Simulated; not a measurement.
# Heat capacity, zero-point energy and entropy of HfB₂ from moments of its phonon spectrum

Hafnium diboride is a metallic ceramic considered for parts that must survive extreme heat. Thermal design needs its heat capacity, and calculations of phase stability need its zero-point energy and entropy. A full phonon spectrum gives all three, but often only a characteristic temperature is at hand. We ask how well a few averages over the spectrum replace the whole at 250 K, at absolute zero and at 1000 K.

## From one mode to a spectrum

In the harmonic approximation, at fixed volume, a mode of frequency ω has the mean energy

E = ħω [1/2 + 1/(eˣ − 1)], x = ħω/k_BT.

Differentiating with respect to T gives its heat capacity,

C = k_B c(x), c(x) = x²eˣ/(eˣ − 1)² = [(x/2)/sinh(x/2)]².

A mole of atoms has 3N_A modes, so C_V = 3R⟨c(x)⟩, where the brackets denote the average over the spectrum. For small x,

C_V = 3R [1 − ⟨x²⟩/12 + …].

A model with the correct ⟨ω²⟩ therefore has the correct first quantum correction to the Dulong–Petit value. What happens at lower temperature depends on the shape of the spectrum.

**Debye shape.** We replace the spectrum by g(ω) = 3ω²/ω_D³ up to ω_D, normalised to one. Then

⟨ωⁿ⟩ = (3/ω_D³) ∫₀^ω_D ωⁿ⁺² dω = 3ω_Dⁿ/(n + 3),

which gives ⟨ω²⟩ = (3/5)ω_D² and ⟨ω⟩ = (3/4)ω_D. With t = ħω/k_BT, Θ = ħω_D/k_B and x_D = Θ/T, the average of c becomes

C_D = (9R/x_D³) ∫₀^x_D t⁴eᵗ/(eᵗ − 1)² dt.

**Einstein shape.** We put every mode at the root mean square frequency, so that

x_E = √(3/5) x_D, C_E = 3R c(x_E).

This choice has a definite bias. The product formula for sinh gives

c = ∏ₙ [1 + x²/(4π²n²)]⁻², n = 1, 2, 3, …

The logarithm of each factor is a convex function of x², hence so is the logarithm of the product, and so is c itself. The average of a convex function is never below its value at the average. At given ⟨ω²⟩, the Einstein result is thus a lower bound for every harmonic spectrum.

**Zero-point energy.** Each atom accounts for three modes with ħω/2 each:

Z = (3/2)ħ⟨ω⟩ = (9/8)k_BΘ.

The first equality is exact for harmonic modes; the second assumes the Debye shape.

**Entropy.** The free energy of a mode is ħω/2 + k_BT ln(1 − e⁻ˣ), and its negative temperature derivative is

S = k_B [x/(eˣ − 1) − ln(1 − e⁻ˣ)].

For small x the two terms are

x/(eˣ − 1) = 1 − x/2 + x²/12 + …

ln(1 − e⁻ˣ) = ln x − x/2 + x²/24 + …

Subtracting and averaging, with ln ω_log = ⟨ln ω⟩, we find

S = 3R [1 + ln(k_BT/ħω_log) + ⟨x²⟩/24 + …].

No spectral shape has been assumed. The formula does need two averages, so it is not a one-parameter model. For a Debye spectrum, integration by parts gives

⟨ln ω⟩ = (3/ω_D³) ∫₀^ω_D ω² ln ω dω = ln ω_D − 1/3.

The Debye temperature that gives the correct leading high-temperature entropy is therefore

Θ₀ = e^(1/3) ħω_log/k_B.

## The numbers for HfB₂

| quantity | symbol | value | unit | origin |
| --- | --- | --- | --- | --- |
| Debye temperature that reproduces the mean square frequency of the computed spectrum | Θ_2 | 978.0 | K | computed [1] |
| geometric mean frequency of the spectrum | ν~_log | 393.3 | cm⁻¹ | computed [1] |
| temperature for the heat capacity | T | 250 | K | chosen condition |
| temperature for the entropy | T' | 1000 | K | chosen condition |
| arithmetic mean frequency of the spectrum | ⟨ν~⟩ | 470.8 | cm⁻¹ | computed [1] |
| highest frequency of the spectrum | ν~_max | 811.7 | cm⁻¹ | computed [1] |

[1] Computed: unnamed code, DFT PBE, scalar-relativistic, plane waves, PAW; PAW set soft_1.

Constants: R = 8.3145 J/(mol K); k_B = 8.6173×10⁻⁵ eV/K; hc/k_B = 1.4388 K per cm⁻¹.

The averages and the reference values come from the same computed spectrum, so the comparison tests the assumed shapes and not the density functional. The settings were:

The runs behind the computed values (settings):

| task | program | k mesh | q mesh or supercell | cutoff | occupations | volume an atom (Å³) | gap on the mesh (eV) |
| --- | --- | --- | --- | --- | --- | --- | --- |
| phonons by linear response | unnamed code | 12×12×9 | 3×3×3 | 420 eV | methfessel-paxton 0.2 eV | 9.9580 | none |

**Heat capacity at 250 K.** The reduced Debye temperature is

x_D = Θ₂/T = 978.0/250 = 3.912.

We divide the range from 0 to x_D into eight intervals of 0.4890 and evaluate the integrand at their ends. It behaves as t² near the origin and vanishes there.

Integrand t⁴eᵗ/(eᵗ − 1)² at 9 even points from 0 to the upper limit (arithmetic):

| t | integrand | Simpson weight |
| --- | --- | --- |
| 0 | 0 | 1 |
| 0.4890 | 0.2344 | 4 |
| 0.9780 | 0.8838 | 2 |
| 1.467 | 1.804 | 4 |
| 1.956 | 2.808 | 2 |
| 2.445 | 3.716 | 4 |
| 2.934 | 4.396 | 2 |
| 3.423 | 4.785 | 4 |
| 3.912 | 4.877 | 1 |

Simpson's rule takes a third of the step times the weighted sum:

I = (0.4890/3) × [4 × (0.2344 + 1.804 + 3.716 + 4.785) + 2 × (0.8838 + 2.808 + 4.396) + 4.877] = 10.30

C_D = 9 × 8.3145 × 10.30/3.912³ = 12.87 J/(mol K)

For the Einstein shape,

x_E = √0.6 × 3.912 = 3.030

C_E = 3 × 8.3145 × 3.030² × e^3.030/(e^3.030 − 1)² = 12.22 J/(mol K)

Both values are for a mole of atoms; a mole of HfB₂ has three times as much.

**Zero-point energy.** The factor 10³ converts eV to meV:

Z = (9/8) × 8.6173×10⁻⁵ × 978.0 × 10³ = 94.81 meV per atom

**Entropy at 1000 K.** The second moment enters through

⟨x²⟩ = (3/5)(Θ₂/T′)² = 0.6 × (978.0/1000)² = 0.5739.

With the wavenumber converted to a temperature,

S = 3 × 8.3145 × [1 + ln(1000/(1.4388 × 393.3)) + 0.5739/24] = 39.74 J/(mol K)

**Two checks of the shape.** The entropy-matched Debye temperature and the cut-off belonging to Θ₂ are

Θ₀ = e^(1/3) × 1.4388 × 393.3 = 789.7 K

ν̃_D = 978.0/1.4388 = 679.7 cm⁻¹

In a true Debye spectrum Θ₀/Θ₂ would be 1 and ⟨ν̃⟩/ν̃_D would be 0.75. Here

Θ₀/Θ₂ = 789.7/978.0 = 0.807

⟨ν̃⟩/ν̃_D = 470.8/679.7 = 0.693

The highest frequency, 811.7 cm⁻¹, also lies well above the Debye cut-off.

| step | symbol | value | unit |
| --- | --- | --- | --- |
| reduced Debye temperature | x_D | 3.912 | – |
| integral of t⁴eᵗ/(eᵗ − 1)² from 0 to the upper limit | I | 10.30 | – |
| Debye heat capacity, a mole of atoms | C_D | 12.87 | J/(mol K) |
| reduced Einstein temperature with the same second moment | x_E | 3.030 | – |
| Einstein heat capacity | C_E | 12.22 | J/(mol K) |
| zero-point energy an atom, Debye shape | Z | 94.81 | meV |
| entropy by the high-temperature series, a mole of atoms | S | 39.74 | J/(mol K) |
| Debye temperature that would give the same high-temperature entropy | Θ_0 | 789.7 | K |
| Debye cut-off that belongs to Θ₂, to hold against the highest and (times ¾) the mean frequency | ν~_D | 679.7 | cm⁻¹ |

## Against the full spectrum

The reference is the sum over the full harmonic spectrum, computed with DFT at the PBE level.

| quantity | by hand | reference | unit | hand value less reference |
| --- | --- | --- | --- | --- |
| Debye heat capacity at 250 K, against the sum over the full harmonic spectrum | 12.87 | 14.15 (a) | J/(mol K) | −1.3 (−9.0 %) |
| Einstein heat capacity at 250 K, against the sum over the full harmonic spectrum | 12.22 | 14.15 (a) | J/(mol K) | −1.93 (−13.6 %) |
| zero-point energy an atom, against the sum over the full harmonic spectrum | 94.81 | 87.55 (a) | meV | +7.3 (+8.3 %) |
| entropy at 1000 K, against the sum over the full harmonic spectrum | 39.74 | 39.73 (a) | J/(mol K) | +0.010 (+0.0 %) |

(a) Full calculation, as in [1].

The Debye heat capacity is 9.0 % too low and the Einstein value 13.6 % too low. The sign of the Einstein miss is required by the bound derived above. The Debye shape has some width and recovers part of the deficit.

The zero-point energy is 8.3 % too high. Since its exact harmonic value depends only on ⟨ω⟩, the ratio of 0.693 in place of 0.75 accounts for the whole miss. At fixed ⟨ω²⟩, a lower mean implies a larger variance, because ⟨ω⟩² = ⟨ω²⟩ − variance. The spectrum is therefore broader than Debye's.

The entropy agrees within rounding. This confirms that the series has converged at 1000 K, but its inputs already hold the two averages that fix the answer. A Debye model using Θ₂ alone would replace Θ₀ by Θ₂ in the logarithm and lose 3R ln(Θ₂/Θ₀), about 5 J/(mol K).

## What the misses say about HfB₂

The breadth of the spectrum can be traced to the masses. Hafnium is some sixteen times heavier than boron and sits between stiff boron honeycomb layers. The sum of ω² over all modes is the trace of the dynamical matrix, whose diagonal elements are force constants divided by masses. The light boron atoms therefore dominate ⟨ω²⟩, and Θ₂ is largely a boron temperature.

Three of the nine branches are acoustic and, over most of the zone, mainly hafnium motion. A Debye spectrum places its lowest third of modes at frequencies up to about 0.7 ω_D. At 250 K the upper end of that range has x near 2.7, where a mode carries little more than half its classical heat capacity. The full calculation has the hafnium modes below about 200 cm⁻¹, less than half of that limit, so they are more fully excited than the Debye shape allows. This outweighs the weaker excitation of the stiff boron modes, and the Debye heat capacity comes out too low.

For this compound, then, one parameter taken from ⟨ω²⟩, used with the Debye shape, gives the heat capacity at 250 K and the zero-point energy to about a tenth, while the entropy at 1000 K needs the logarithmic average as well. The entropy series cannot be carried down to low temperature: it converges only for x below 2π, which for the highest mode means above roughly 190 K. The Einstein model fails at low temperature too, since its heat capacity dies exponentially where acoustic modes give a T³ law.

A measured C_P would also contain thermal expansion, anharmonicity and the conduction electrons of this metal. The close agreement in entropy is therefore no measure of accuracy against experiment at 1000 K.

Wall times in the study that this comes from, which may hold more runs than are used here (PBE, HfB2, 3 atoms, cutoff 420 eV), all on 1 × NVIDIA GB200 (shared by up to 2 runs) with 16 threads of Arm Neoverse V2, shared host:

| run | k-mesh | q-mesh | dense mesh | runs | wall time |
| --- | --- | --- | --- | --- | --- |
| cell relaxation | 12×12×8 | – | – | 2 | 2.6 to 3 s each |
| DFPT phonons and electron-phonon coupling | 12×12×9 | 3×3×3 | 18×18×12 | 1 | 32 s |

[Starting structures of one or more of these runs were taken from the Crystallography Open Database.]
